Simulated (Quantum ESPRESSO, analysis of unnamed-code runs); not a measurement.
Computed results, one entry a study. Some values are withheld and marked by numbers in brackets.

**Vibrations at N_C in SiC (P6_3mc) from displaced atoms (Quantum ESPRESSO)**

The cell holds 108 atoms: 54 Si, 53 C and 1 N. Cell: a = 9.282 Å, b = 9.282 Å, c = 15.181 Å, α = 90.0°, β = 90.0°, γ = 120.0°. It derives from SiC. Nearest the centre at fractional (0.556, 0.444, 0.542): N59 at 0.01 Å, Si101 at 1.92 Å, Si89 at 1.92 Å, Si53 at 1.93 Å, Si51 at 1.95 Å, C93 at 3.08 Å, C45 at 3.08 Å, C57 at 3.08 Å.

* method: Quantum ESPRESSO plane-wave DFT, PBE, GBRV 1.5 PBE potentials; relaxation of all atoms of a defect supercell at fixed charge in a uniform background (and 2 further levels or steps)
* program: Quantum ESPRESSO 7.5 and analysis of the unnamed code runs 0.2.0
* settings of one run: cutoff 612.256 eV, 225 bands, valence N: 5.0, C: 4.0, Si: 4.0 e, potential kinds N: us, C: us, Si: us
* cost: 31 runs, 1.6 h in all on 4 MPI ranks of Arm Neoverse V1, shared host (the runs of this entry)
* notes: Limits: harmonic modes at zero temperature, one cell at the zone centre, and PBE’s own bond lengths, which move frequencies by a few per cent; hydrogen in a bridge or a short hydrogen bond is strongly anharmonic, and modes on the outer displaced atoms depend on the cut.
* atoms displaced: 5
* highest modes: [1]
* highest mode lies on: N59, share 0.54

Q: Give the missing entries.

[1] highest modes (Si54C53N (N_C)): 582 (2 modes), 575, 515, 495 cm⁻¹. The highest mode lies at 582 cm⁻¹, with a share of 0.54 on N59.

[Hosts, paths, dates, database ids (printed as entryN), source tags and the programs' standing remarks are cut or masked in the printed files.]
